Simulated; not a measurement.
## N_O in YOF (R-3m): charge-transition levels and formation energies

Wanted: the transition levels of a substitutional impurity in YOF (R-3m), from a cell of 36 host atoms with 1 O taken out and 1 N put in.

Calculated with an electronic-structure code; place-levels on LDA runs: charge-transition levels and formation energies with image-charge correction and potential alignment at the atomic sites.

This is a report of a sequence of runs, with most program output left out.

**1. The starting structure**

The cell holds 36 atoms: 12 Y, 11 O, 12 F and 1 N. Its edges and angles: a = 7.476 Å, b = 11.213 Å, c = 6.556 Å, α = 73.4°, β = 73.4°, γ = 60.0°. It derives from YOF (space group R-3m). Nearest the centre at fractional (0.189, 0.460, 0.864): N9 at 0.00 Å, Y26 at 2.23 Å, Y8 at 2.23 Å, Y2 at 2.23 Å, Y7 at 2.24 Å, F30 at 2.67 Å, F18 at 2.67 Å, F12 at 2.67 Å.

Structure file:

```xyz
36
Lattice="-3.7378 6.4740 0.0000 -11.2133 0.0000 0.0000 -1.8689 1.0790 6.1910" Properties=species:S:1:pos:R:3 pbc="T T T"
Y    -1.8689    1.0790    1.3955
Y    -5.6067    3.2370    4.7955
O    -3.7378    2.1580    5.3464
O    -3.7378    2.1580    0.8446
F    -5.6067    3.2370    2.4221
F    -1.8689    1.0790    3.7689
Y    -5.6067    1.0790    1.3955
Y    -9.3445    3.2370    4.7955
N    -7.4756    2.1580    5.3464
O    -7.4756    2.1580    0.8446
F    -9.3445    3.2370    2.4221
F    -5.6067    1.0790    3.7689
Y    -9.3445    1.0790    1.3955
Y   -13.0822    3.2370    4.7955
O   -11.2133    2.1580    5.3464
O   -11.2133    2.1580    0.8446
F   -13.0822    3.2370    2.4221
F    -9.3445    1.0790    3.7689
Y    -3.7378    4.3160    1.3955
Y    -7.4756    6.4740    4.7955
O    -5.6067    5.3950    5.3464
O    -5.6067    5.3950    0.8446
F    -7.4756    6.4740    2.4221
F    -3.7378    4.3160    3.7689
Y    -7.4756    4.3160    1.3955
Y   -11.2133    6.4740    4.7955
O    -9.3445    5.3950    5.3464
O    -9.3445    5.3950    0.8446
F   -11.2133    6.4740    2.4221
F    -7.4756    4.3160    3.7689
Y   -11.2133    4.3160    1.3955
Y   -14.9511    6.4740    4.7955
O   -13.0822    5.3950    5.3464
O   -13.0822    5.3950    0.8446
F   -14.9511    6.4740    2.4221
F   -11.2133    4.3160    3.7689
```

Screening for the image-charge correction: ε∞ = (3.59, 3.59, 3.34), ε0 = (12.42, 12.42, 11.52), computed on the host (DFPT, LDA).

The cell's shortest repeat is 6.6 Å.

**2. What was run first**

A transition level is the Fermi level at which two charge states cost the same, so each charge needs its own total energy, at its own relaxed structure.

Each atom starts 0.08 Å or so off its site in a random direction. Forces are taken at the zone centre alone. The cell holds 1 electron more than the neutral one, with a uniform background that keeps it neutral on the whole.

One of the inputs; charge, spin and start change from state to state.

The input, qm1.relax/input.yaml:

```yaml
crystal:
  lattice:
    - [-1.86889146, 3.23701496, 0.0]
    - [-3.73778292, 0.0, 0.0]
    - [-1.86889146, 1.07900499, 6.19099589]
  atoms:
    - { symbol: "Y", position: [0.25819558, 0.25819558, 0.22541327] }
    - { symbol: "Y", position: [0.74180442, 0.74180442, 0.77458673] }
    - { symbol: O, position: [0.37881006, 0.37881006, 0.86356983] }
    - { symbol: O, position: [0.62118994, 0.62118994, 0.13643017] }
    - { symbol: F, position: [0.86959249, 0.86959249, 0.39122252] }
    - { symbol: F, position: [0.13040751, 0.13040751, 0.60877748] }
  supercell: [2, 3, 1]
  defects: [{ substitution: { at: 8, symbol: "N" } }]
total_charge: -1
basis:
  ecutwfc: 420
  xc_grid: 2
hamiltonian:
  xc: lda
kpoints:
  mp_grid: { grid: [1, 1, 1] }
scf:
  occupations: { method: fixed }
  max_iter: 100
output:
  forces: true
  charged_corrections:
    epsilon: [3.59, 3.59, 3.34]
    static_epsilon: [12.42, 12.42, 11.52]
relax:
  f_tol: 0.02
  max_steps: 80
  random_displacement: { amplitude: 0.08, seed: 272 }
checkpoint:
  write: "../qm1.relax.run"
  compress: false
  write_wavefunctions: true
  write_every: 100000
```

The run is started by

```
dft run input.yaml --threads 2 --pin off --max-ram 3768MiB --backend cpu --events-out ev --progress --plain --runs-dir out
```

Defect states can disperse in a cell of this size, so the energy is taken again at a 2×2×2 shifted mesh, on the relaxed structure.

The run of this state that the levels use, under LDA:

The input, qm1.point/input.yaml:

```yaml
crystal:
  checkpoint: "../qm1.relax.run"
  host: checkpoint
total_charge: -1
basis:
  ecutwfc: 420
  xc_grid: 2
hamiltonian:
  xc: lda
kpoints:
  mp_grid: { grid: [2, 2, 2], shift: [0.5, 0.5, 0.5] }
scf:
  occupations: { method: fermi_dirac, width: 0.01 }
  max_iter: 100
output:
  forces: true
  eigenvalues: true
  charged_corrections:
    epsilon: [3.59, 3.59, 3.34]
    static_epsilon: [12.42, 12.42, 11.52]
    defect_position: [0.189416, 0.459611, 0.863502]
  eigenstates: { localisation: true }
  populations: true
  band_densities: [{ bands: [v1, v1] }, { bands: [c1, c1] }]
  write_density: true
  write_potential: true
  volumetric_format: npy
  elf: true
checkpoint:
  write: "../qm1.point.run"
  compress: false
  write_wavefunctions: false
  write_every: 100000
```

Relaxations under LDA at the zone centre alone; times on 2 threads of Arm Neoverse N1, shared host:

| charge | moment (μB) | occupations | outcome | steps | largest displacement against the far atoms (Å) | time |
| --- | --- | --- | --- | --- | --- | --- |
| −1 | 0 | fixed | converged | 7 | 0.08 | 48 s |
| 0 | 1 | fixed | converged | 8 | 0.08 | 1.9 min |

Single points under LDA at a 2×2×2 shifted mesh; times on 2 threads of Arm Neoverse N1, shared host:

```
charge  moment (μB)  occupations    outcome   time
    −1            0  fermi-dirac  converged   83 s
     0            1  fermi-dirac  converged  4 min
```

Distances (Å) from N9 to the nearest atoms after relaxation with LDA:

| charge | moment (μB) | 1. | 2. | 3. | 4. | 5. | 6. |
| --- | --- | --- | --- | --- | --- | --- | --- |
| −1 | 0 | Y 2.16 | Y 2.18 | Y 2.19 | Y 2.20 | F 2.74 | F 2.75 |
| 0 | 1 | Y 2.25 | Y 2.26 | Y 2.27 | Y 2.28 | O 2.63 | F 2.63 |

**3. Placing the levels, LDA**

A charged cell interacts with its images and the background, and its potential has another zero than the host's. place-levels removes the first by a point-charge model, screened by the static dielectric constant since the ions have relaxed around the charge, and the second by comparing potentials at atoms far from the defect.

The host is a run of the defect-free crystal in the same cutoffs, grids and k-points, so that basis and sampling errors cancel in part in the differences. The host is run in a cell of 6 atoms on a matching mesh. Its band edges are searched through the zone by a band path, so the gap is smaller than, or equal to, that on the mesh. Chemical potentials are energies per atom of O (O2 molecule) and N (N2 molecule), run with the same functional and cutoff.

The input, levels.point.yaml:

```yaml
host:
  run: host.point.run
states: [qm1.point.run, q0_M1.point.run]
geometry_from:
  qm1.point.run: qm1.relax.run
  q0_M1.point.run: q0_M1.relax.run
  host.point.run: host.relax.run
chemical_potentials:
  O:
    energy: -552.351713
    dataset: "<sha256 of the dataset>"
  "N":
    energy: -373.57575
    dataset: "<sha256 of the dataset>"
```

The run is started by

```
dft place-levels levels.point.yaml -- --threads 2 --pin off --max-ram 3768MiB
```

Elapsed: 0.24 s, on 2 threads of Arm Neoverse N1, shared host.

Under LDA the gap is 4.95 eV, (0/−1) 1.22 eV.

Levels between the charges placed, in eV above the valence top:

```
     gap (eV)  (0/−1)
LDA      4.95    1.22
```

Corrections by state:

```csv
charge,moment (μB),image terms and alignment (eV),band filling (eV),ε used,"over the lowest of its charge, as the program ranks them, band filling apart (eV)"
0,1.0,0.000,-,-,0.000
−1,0.0,0.185,-,"principal values (11.52, 12.42, 12.42)",0.000
```

From the program's caveats on the states, each cut to its opening words:

- charge 0 (1 μB): its sublattices stand up to 0.0200 Å off the host's, which by the two runs' forces adds about +0.01 eV to its energy against the host's, and moves the band [...]
- charge 0 (1 μB): it set out from the moments of a save, which an earlier run chose
- charge 0 (1 μB): flagged: stability check not made
- charge −1: how wide its charge is, is not read beside other atoms or cores, and a band state would take no correction
- charge −1: its displacements don't fall off away from the defect: farther atoms stand 0.026 Å off the host's places

Chemical potentials of the elements' reference phases, run alike. Formation energies (elemental references), with the Fermi level at the valence top and at the conduction bottom (gap 4.95 eV):

```csv
charge,at valence top (eV),at conduction bottom (eV),correction included (eV)
0,6.22,6.22,0.00
−1,7.44,2.50,0.18
```

Fermi level (eV), lowest formation energy (eV) and a bar from the least value:
```
     0.00       6.22 ##############################
     0.45       6.22 ##############################
     0.90       6.22 ##############################
     1.35       6.10 #############################
     1.80       5.65 #########################
     2.25       5.20 ######################
     2.70       4.74 ##################
     3.15       4.29 ##############
     3.60       3.85 ###########
     4.05       3.40 #######
     4.50       2.95 ####
     4.95       2.50
```

The lowest state changes at 1.22 eV (0/−1) above the valence top.

**4. The same at the relaxations' own k-points**

The relaxations' own energies give the levels at their sampling, for comparison.

levels.relax_mesh.yaml is levels.point.yaml with these lines changed:

```diff
-  run: host.point.run
-states: [qm1.point.run, q0_M1.point.run]
-geometry_from:
-  qm1.point.run: qm1.relax.run
-  q0_M1.point.run: q0_M1.relax.run
-  host.point.run: host.relax.run
+  run: host.relax.run
+states: [qm1.relax.run, q0_M1.relax.run]
```

The run is started by

```
dft place-levels levels.relax_mesh.yaml -- --threads 2 --pin off --max-ram 3768MiB
```

Run time: 0.13 s. Hardware: 2 threads of Arm Neoverse N1, shared host.

Levels between neighbouring charges, in eV above the valence top:

```csv
,gap (eV),(0/−1)
the zone centre alone,4.92,1.32
a 2×2×2 shifted mesh,4.95,1.22
```

Going from the zone centre alone to a 2×2×2 shifted mesh moves the levels that carry no band-filling term by up to 0.10 eV and formation energies against the elements by up to 0.07 eV.

**5. Placing the levels, PBEsol**

PBEsol on the same structure is run to see how far the result rests on the functional, though not on the errors that semilocal functionals share; the sampling changes too, to the zone centre alone, so differences hold both changes.

The input, qm1.pbesol/input.yaml:

```yaml
crystal:
  checkpoint: "../qm1.relax.run"
  host: checkpoint
total_charge: -1
basis:
  ecutwfc: 420
  xc_grid: 2
hamiltonian:
  xc: pbesol
kpoints:
  mp_grid: { grid: [1, 1, 1] }
scf:
  occupations: { method: fermi_dirac, width: 0.01 }
  max_iter: 100
output:
  forces: true
  eigenvalues: true
  charged_corrections:
    epsilon: [3.59, 3.59, 3.34]
    static_epsilon: [12.42, 12.42, 11.52]
    defect_position: [0.189416, 0.459611, 0.863502]
checkpoint:
  read: "../qm1.relax.run"
  write: "../qm1.pbesol.run"
  compress: false
  write_wavefunctions: false
  write_every: 100000
```

Elapsed: 8.9 s, on 2 threads; peak memory 0.58 GiB; 17 s of CPU time.

The input, levels.pbesol.yaml:

```yaml
host:
  run: host.pbesol.run
states: [qm1.pbesol.run, q0_M1.pbesol.run]
geometry_from:
  qm1.pbesol.run: qm1.relax.run
  q0_M1.pbesol.run: q0_M1.relax.run
  host.pbesol.run: host.relax.run
chemical_potentials:
  O:
    energy: -558.282649
    dataset: "<sha256 of the dataset>"
  "N":
    energy: -378.471758
    dataset: "<sha256 of the dataset>"
```

The run is started by

```
dft place-levels levels.pbesol.yaml -- --threads 2 --pin off --max-ram 3768MiB
```

Elapsed: 0.21 s, on 2 threads.

Under PBEsol the gap is 4.97 eV, (0/−1) 1.37 eV.

**6. A changed set-up**

In this try the input is made faulty on purpose, to show what that does.

Another version of the file is tried.

levels.try0.yaml is levels.point.yaml with these lines changed:

```diff
-  O:
-    energy: -552.351713
-    dataset: "<sha256 of the dataset>"
-  "N":
-    energy: -373.57575
-    dataset: "<sha256 of the dataset>"
+  O: -552.351713
+  "N": -373.57575
```

The run is started by

```
dft place-levels levels.try0.yaml -- --threads 2 --pin off --max-ram 3768MiB
```

Wall time 0.01 s (2 threads of Arm Neoverse N1, shared host).

The change: chemical potentials as bare numbers.

No levels were formed: the file was rejected.

**7. The ladder**

Levels between neighbouring charges, in eV above each run's own valence top:

|  | gap (eV) | (0/−1) | CPU time a state at this stage (restarts are quicker than cold starts) |
| --- | --- | --- | --- |
| LDA, 2×2×2 shifted mesh | 4.95 | 1.22 | 5.2 min |
| PBEsol on LDA structures, zone centre alone | 4.97 | 1.37 | 27 s |

**8. Summary of results**

* gap of the host: 4.95 eV (LDA)
* level (0/minus 1): 1.22 eV above the valence top
* lowest of the charges placed, just above the valence top (0.02 eV): 0
* lowest of the charges placed, just below the conduction bottom (0.02 eV): −1
* lowest formation energy at mid-gap of the charges run, elemental references: 4.97 eV

What this shows: Of the charges placed (−1 and 0), the lowest changes at 1.22 eV (0/−1) above the valence top, in a gap of 4.95 eV. Charges above 0 and below −1 were not placed, so these runs say nothing of levels that involve them. States placed: 0 at 1 μB; −1 at 0 μB. Other spin states or structures, where not listed, weren't placed. N is taken at its element; compounds, which aren't counted here, bound the chemical potentials and would shift these formation energies. Going from the zone centre alone to a 2×2×2 shifted mesh moves the levels that carry no band-filling term by up to 0.10 eV and formation energies against the elements by up to 0.07 eV. Limits: the images are only 6.6 Å apart; LDA makes the gap too small and tends to spread out bound carriers; where a gas molecule sets a chemical potential or the host's formation energy, its binding is uncorrected; force components of up to 0.25 eV/Å remain in a run at the final settings.

[Logs are printed without paths, hosts, clocks, repeated set-up lines and the standing remarks that a program may print on its own settings, such as how far it seeks lower states.]

[Hosts, paths, dates, database ids (printed as entryN), source tags and the programs' standing remarks are cut or masked in the printed files.]

[Where a table of states has a column of steps, it counts the stored structures, which are thinned; the runs took as many ionic steps or more.]

[A defect's name tells the site on which it was built; relaxed atoms can leave that site.]

[For some hosts the program warned that the k-mesh of the response run may be too coarse for force constants and the static dielectric constant; such warnings are not shown here.]
